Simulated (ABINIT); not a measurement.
# Mo (Im-3m): electron-phonon coupling, part 4 of 5

Wanted: the coupling constant λ of Mo (Im-3m) at ambient pressure.

ABINIT 10.8.3; DFT PBE, scalar-relativistic, plane waves, PseudoDojo norm-conserving pseudopotentials.

So far. Step 7 (Interpolated phonon bands): All branches are real along the path. Step 8 (Density of states): At 300 K the heat capacity has reached 93 % of the Dulong-Petit value. The relaxed cell has a = 3.161 Å (conventional setting).

## 10. Electron-phonon sums

The double-delta sum over the Fermi surface is done by tetrahedra, which need no width.

eph.abi

```
# electron-phonon driver
optdriver 7
eph_task 1
getwfk_filepath "nscfo_WFK"
getddb_filepath "all_DDB"
getdvdb_filepath "all_DVDB"
ddb_ngqpt 4 4 4
eph_intmeth 2
eph_fsewin 0.15
symdynmat 0
dipdip 0
dipquad 0
quadquad 0
ph_ngqpt 12 12 12
ph_nqshift 1
ph_qshift 0.0 0.0 0.0
ph_intmeth 1
ph_smear 3.0 meV
ph_ndivsm 8
ph_nqpath 6
ph_qpath 
    0.0 0.0 0.0
    0.5 -0.5 0.5
    0.0 0.0 0.5
    0.0 0.0 0.0
    0.25 0.25 0.25
    0.5 -0.5 0.5
prtphdos 0

# basis, mesh and filling
ecut 36.0
ngkpt 36 36 36
nshiftk 1
shiftk 0.0 0.0 0.0
istwfk *1
occopt 7
tsmear 0.01
nband 13
nstep 100
diemac 1000000.0
prtebands 0
prtgsr 0

# cell and atoms
acell 5.173722897 5.173722897 5.173722897
rprim 
    -0.5773502692 0.5773502692 0.5773502692
    0.5773502692 -0.5773502692 0.5773502692
    0.5773502692 0.5773502692 -0.5773502692
ntypat 1
znucl 42
natom 1
typat 1
xred 
    0.0 0.0 0.0
pp_dirpath "./pseudo"
pseudos "Mo.upf"
```

The run is started by

```sh
$ mrgdv merge all_DVDB dfpt_gammao_POT1 dfpt_qo_DS1_POT1 dfpt_qo_DS1_POT2 dfpt_qo_DS2_POT1 dfpt_qo_DS2_POT2 dfpt_qo_DS3_POT1 dfpt_qo_DS3_POT3 dfpt_qo_DS4_POT1 dfpt_qo_DS5_POT1 dfpt_qo_DS6_POT1 dfpt_qo_DS6_POT3 dfpt_qo_DS7_POT1
$ OMP_NUM_THREADS=1 mpirun -n 8 abinit eph.abi > eph.log
```

eph.abo, the main output file:

```text
[banners, grids, parts of the stress and lines that vanish by symmetry left out]
- input  file    -> eph.abi
- output file    -> eph.abo
- root for input  files -> ephi
- root for output files -> epho

 Symmetries : space group Im -3 m (#229); Bravais cI (body-center cubic)
================================================================================
 Values of the parameters that define the memory need of the present run
     intxc =       0    ionmov =       0      iscf =       7    lmnmax =       6
     lnmax =       6     mgfft =      30  mpssoang =       3    mqgrid =    3001
     natom =       1  nloc_mem =       1    nspden =       1   nspinor =       1
    nsppol =       1      nsym =      48    n1xccc =    2501    ntypat =       1
    occopt =       7   xclevel =       2
-    mband =          13        mffmem =           1         mkmem =         155
       mpw =        1144          nfft =       27000          nkpt =        1240
================================================================================
================================================================================

--------------------------------------------------------------------------------
------------- Echo of variables that govern the present computation ------------
--------------------------------------------------------------------------------
-
- outvars: echo of selected default values
-   iomode0 =  0 , fftalg0 =312 , wfoptalg0 =  0
-
- outvars: echo of global parameters not present in the input file
-  max_nthreads =    1
-
 -outvars: echo values of preprocessed input variables --------
            acell      5.1737228970E+00  5.1737228970E+00  5.1737228970E+00 Bohr
              amu      9.59400000E+01
        ddb_ngqpt        4    4    4
           dipdip           0
          dipquad           0
             ecut      3.60000000E+01 Hartree
       eph_fsewin      1.50000000E-01 Hartree
-          fftalg         312
           istwfk        1    0    0    0    0    0    0    0    0    0
                         0    0    0    0    0    0    0    0    1    0
                         0    0    0    0    0    0    0    0    0    0
                         0    0    0    0    0    0    0    0    0    0
                         0    0    0    0    0    0    0    0    0    0
                       outvar_i_n : Printing only first  50 k-points.
              ixc     -101130
              kpt      0.00000000E+00  0.00000000E+00  0.00000000E+00
                       2.77777778E-02  0.00000000E+00  0.00000000E+00
                       5.55555556E-02  0.00000000E+00  0.00000000E+00
                       8.33333333E-02  0.00000000E+00  0.00000000E+00
                       [...]
                       outvar_i_n : Printing only first  50 k-points.
         kptrlatt       36    0    0      0   36    0      0    0   36
          kptrlen      1.86254024E+02
P           mkmem         155
            natom           1
            nband          13
            ngfft          30      30      30
             nkpt        1240
            nstep         100
             nsym          48
           ntypat           1
              occ      2.000000  2.000000  2.000000  2.000000  2.000000  2.000000
                       2.000000  0.000000  0.000000  0.000000  0.000000  0.000000
                       0.000000
                       2.000000  2.000000  2.000000  2.000000  2.000000  2.000000
                       [...]
                       prtocc : prtvol=0, do not print more k-points.
           occopt           7
        optdriver           7
       ph_intmeth        1
        ph_ndivsm           8
         ph_ngqpt       12   12   12
        ph_nqpath           6
         ph_smear      1.10247967E-04 Hartree
        prtebands           0
           prtgsr           0
         prtphdos           0
         quadquad           0
            rprim     -5.7735026920E-01  5.7735026920E-01  5.7735026920E-01
                       5.7735026920E-01 -5.7735026920E-01  5.7735026920E-01
                       5.7735026920E-01  5.7735026920E-01 -5.7735026920E-01
          spgroup         229
        symdynmat        0
           symrel      1  0  0   0  1  0   0  0  1      -1  0  0   0 -1  0   0  0 -1
                      -1 -1 -1   0  0  1   0  1  0       1  1  1   0  0 -1   0 -1  0
                       0  1  0   1  0  0  -1 -1 -1       0 -1  0  -1  0  0   1  1  1
                       0  0  1  -1 -1 -1   1  0  0       0  0 -1   1  1  1  -1  0  0
                       [...]
            typat      1
              wtk        0.00002    0.00026    0.00026    0.00026    0.00026    0.00026
                         0.00026    0.00026    0.00026    0.00026    0.00026    0.00026
                         0.00026    0.00026    0.00026    0.00026    0.00026    0.00026
                         0.00013    0.00051    0.00103    0.00103    0.00103    0.00103
                       [...]
                       outvars : Printing only first  50 k-points.
            znucl       42.00000

================================================================================

 chkinp: Checking input parameters for consistency.

================================================================================
== DATASET  1 ==================================================================
-   mpi_nproc: 8, omp_nthreads: 1 (-1 if OMP is not activated)

--- !DatasetInfo
iteration_state: {dtset: 1, }
dimensions: {natom: 1, nkpt: 1240, mband: 13, nsppol: 1, nspinor: 1, nspden: 1, mpw: 1144, }
cutoff_energies: {ecut:  36.0, pawecutdg:  -1.0, }
electrons: {nelect:   1.40000000E+01, charge:   0.00000000E+00, occopt:   7.00000000E+00, tsmear:   1.00000000E-02, }
meta: {optdriver: 7, eph_task: 1, }
...

 mkfilename: getwfk from: nscfo_WFK

 mkfilename: getddb from: all_DDB

 mkfilename: getdvdb from: all_DVDB

- Reading GS states from WFK file: nscfo_WFK
- Reading DDB from file: all_DDB
- Reading DVDB from file: all_DVDB

  ==== Info on the Cryst% object ====
 Real(R)+Recip(G) space primitive vectors, cartesian coordinates (Bohr,Bohr^-1):
 R(1)= -2.9870503  2.9870503  2.9870503  G(1)=  0.0000000  0.1673892  0.1673892
 R(2)=  2.9870503 -2.9870503  2.9870503  G(2)=  0.1673892  0.0000000  0.1673892
 R(3)=  2.9870503  2.9870503 -2.9870503  G(3)=  0.1673892  0.1673892  0.0000000
 Unit cell volume ucvol=  1.0660746E+02 bohr^3
 Angles (23,13,12)=  1.09471221E+02  1.09471221E+02  1.09471221E+02 degrees
 Time-reversal symmetry is present
 Reduced atomic positions [iatom, xred, symbol]:
    1)    0.0000000  0.0000000  0.0000000  Mo

 DDB file with 8 blocks has been read.
- Cannot find dielectric tensor and Born effective charges in DDB file: all_DDB
 Values initialized with zeros.
- Cannot find quadrupole tensor in DDB file: all_DDB
 Values initialized with zeros.
       Homogeneous q point set in the B.Z.
 Grid q points  :       64
  1)   0.00000000E+00  0.00000000E+00  0.00000000E+00
  2)   2.50000000E-01  0.00000000E+00  0.00000000E+00
  3)   5.00000000E-01  0.00000000E+00  0.00000000E+00
  4)  -2.50000000E-01  0.00000000E+00  0.00000000E+00
  5)   0.00000000E+00  2.50000000E-01  0.00000000E+00
  6)   2.50000000E-01  2.50000000E-01  0.00000000E+00
  7)   5.00000000E-01  2.50000000E-01  0.00000000E+00
  8)  -2.50000000E-01  2.50000000E-01  0.00000000E+00
  9)   0.00000000E+00  5.00000000E-01  0.00000000E+00
 10)   2.50000000E-01  5.00000000E-01  0.00000000E+00
 11)   5.00000000E-01  5.00000000E-01  0.00000000E+00
 12)  -2.50000000E-01  5.00000000E-01  0.00000000E+00
 13)   0.00000000E+00 -2.50000000E-01  0.00000000E+00
 14)   2.50000000E-01 -2.50000000E-01  0.00000000E+00
[...]
58)   2.50000000E-01  5.00000000E-01 -2.50000000E-01
 59)   5.00000000E-01  5.00000000E-01 -2.50000000E-01
 60)  -2.50000000E-01  5.00000000E-01 -2.50000000E-01
 61)   0.00000000E+00 -2.50000000E-01 -2.50000000E-01
 62)   2.50000000E-01 -2.50000000E-01 -2.50000000E-01
 63)   5.00000000E-01 -2.50000000E-01 -2.50000000E-01
 64)  -2.50000000E-01 -2.50000000E-01 -2.50000000E-01

 The interatomic forces have been obtained

--- Pseudopotential description ------------------------------------------------
- pspini: atom type   1  psp file is ./pseudo/Mo.upf

   2.23397132E+02                                ecore*ucvol(ha*bohr**3)
--------------------------------------------------------------------------------

 Linear tetrahedron method.
 Mesh step:  10.0 (meV) with npts: 9035
 From emin: -48.7 to emax:  41.7 (eV)
 Number of k-points in the IBZ: 1240
 Fermi level:   1.70488444E+01 (eV)
 Total electron DOS at Fermi level in states/eV:   5.85701922E-01
 Total number of electrons at eF:   14.0

- Writing electron DOS to file: epho_EDOS

 ==== Fermi surface info ====
 FS integration done with tetrahedron method
 Total number of k-points in the full mesh: 46656
 For spin: 1
    Number of BZ k-points close to the Fermi surface: 46656 [100.0 %]
    Maximum number of bands crossing the Fermi level: 6
    min band: 5
    Max band: 10

 q-point =    0.000000E+00    0.000000E+00    0.000000E+00
 Mode number    Frequency (Ha)  Linewidth (Ha)  Lambda(q,n)
    1        0.000000E+00    0.000000E+00    0.000000E+00
    2        0.000000E+00    0.000000E+00    0.000000E+00
    3        0.000000E+00    0.000000E+00    0.000000E+00

 q-point =    2.500000E-01    0.000000E+00    0.000000E+00
 Mode number    Frequency (Ha)  Linewidth (Ha)  Lambda(q,n)
    1        5.193727E-04    4.814409E-07    3.564574E-02
    2        6.053822E-04    1.010054E-06    5.504374E-02
    3        8.899614E-04    5.926443E-06    1.494426E-01

 q-point =    5.000000E-01    0.000000E+00    0.000000E+00
 Mode number    Frequency (Ha)  Linewidth (Ha)  Lambda(q,n)
    1        6.811729E-04    8.870600E-06    3.818221E-01
    2        9.032988E-04    1.266767E-06    3.100677E-02
    3        1.199502E-03    2.357398E-05    3.272303E-01

 q-point =    2.500000E-01    2.500000E-01    0.000000E+00
 Mode number    Frequency (Ha)  Linewidth (Ha)  Lambda(q,n)
    1        8.455765E-04    3.927473E-06    1.097060E-01
    2        9.056113E-04    2.728488E-06    6.644484E-02
    3        1.070788E-03    3.078861E-06    5.362980E-02

 q-point =    2.500000E-01    2.500000E-01    2.500000E-01
 Mode number    Frequency (Ha)  Linewidth (Ha)  Lambda(q,n)
    1        9.614355E-04    1.275052E-05    2.754930E-01
    2        9.614355E-04    1.275055E-05    2.754935E-01
[...]
q-point =   -2.500000E-01    2.500000E-01    2.500000E-01
 Mode number    Frequency (Ha)  Linewidth (Ha)  Lambda(q,n)
[...]
3        1.097776E-03    1.009519E-05    1.673055E-01

 q-point =    5.000000E-01    5.000000E-01    2.500000E-01
 Mode number    Frequency (Ha)  Linewidth (Ha)  Lambda(q,n)
    1        7.965452E-04    1.083697E-05    3.411220E-01
    2        1.008174E-03    7.663534E-06    1.505847E-01
    3        1.068160E-03    7.406785E-06    1.296521E-01

 q-point =    5.000000E-01    5.000000E-01    5.000000E-01
 Mode number    Frequency (Ha)  Linewidth (Ha)  Lambda(q,n)
    1        8.640517E-04    5.287032E-06    1.414345E-01
    2        8.640517E-04    5.286255E-06    1.414137E-01
    3        8.640517E-04    6.260065E-06    1.674643E-01

 lambda=   0.4069

== END DATASET(S) ==============================================================
================================================================================

 -outvars: echo values of variables after computation
            acell      5.1737228970E+00  5.1737228970E+00  5.1737228970E+00 Bohr
           etotal      0.0000000000E+00
            fcart      0.0000000000E+00  0.0000000000E+00  0.0000000000E+00
           strten      0.0000000000E+00  0.0000000000E+00  0.0000000000E+00
================================================================================
```

Run time: 2.3 min. Hardware: 8 MPI ranks of Arm Neoverse V2, shared host.

This step gave:

```
electron-phonon coupling constant                   : 0.4069
density of states at the Fermi level                : 0.5857 states/eV/cell
logarithmic mean frequency weighted by the coupling : 273.1 K
```

Couplings of single modes at the solved wavevectors; frequencies and widths converted from Hartree. Mode couplings:

```
  q (fractions)  mode  frequency (cm⁻¹)  lambda  linewidth (GHz)
       0.25 0 0     1               114  0.0356             3.17
       0.25 0 0     2             132.9   0.055             6.65
       0.25 0 0     3             195.3  0.1494            38.99
        0.5 0 0     1             149.5  0.3818            58.37
        0.5 0 0     2             198.3   0.031             8.33
        0.5 0 0     3             263.3  0.3272            155.1
    0.25 0.25 0     1             185.6  0.1097            25.84
    0.25 0.25 0     2             198.8  0.0664            17.95
    0.25 0.25 0     3               235  0.0536            20.26
 0.25 0.25 0.25     1               211  0.2755            83.89
 0.25 0.25 0.25     2               211  0.2755            83.89
 0.25 0.25 0.25     3               211  0.2746            83.63
-0.25 0.25 0.25     1             146.9  0.2201            32.49
-0.25 0.25 0.25     2             146.9  0.2201            32.49
-0.25 0.25 0.25     3             240.9  0.1673            66.42
   0.5 0.5 0.25     1             174.8  0.3411             71.3
   0.5 0.5 0.25     2             221.3  0.1506            50.42
   0.5 0.5 0.25     3             234.4  0.1297            48.73
    0.5 0.5 0.5     1             189.6  0.1414            34.79
    0.5 0.5 0.5     2             189.6  0.1414            34.78
    0.5 0.5 0.5     3             189.6  0.1675            41.19
```

ω_log is not in the output file: it is worked out here from the mode couplings with the weights of the stars. The run also writes an interpolated α²F; it is smeared by 3 meV, which distorts soft spectra, and is not used here.

λ sums to 0.41 on the q mesh, where the acoustic modes at Γ count as zero; the strongest single coupling, 0.38, is that of mode 1 at q = (0.5 0 0) (the Gaussian sums give totals of 0.55 and 0.56).

(Part 4 of 5 ends here.)

[Host names and launcher messages were left out of these logs when they were recorded.]

[Logs are printed without paths, hosts, clocks, repeated set-up lines and the standing remarks that a program may print on its own settings, such as how far it seeks lower states.]

[Hosts, paths, dates, database ids (printed as entryN), source tags and the programs' standing remarks are cut or masked in the printed files.]
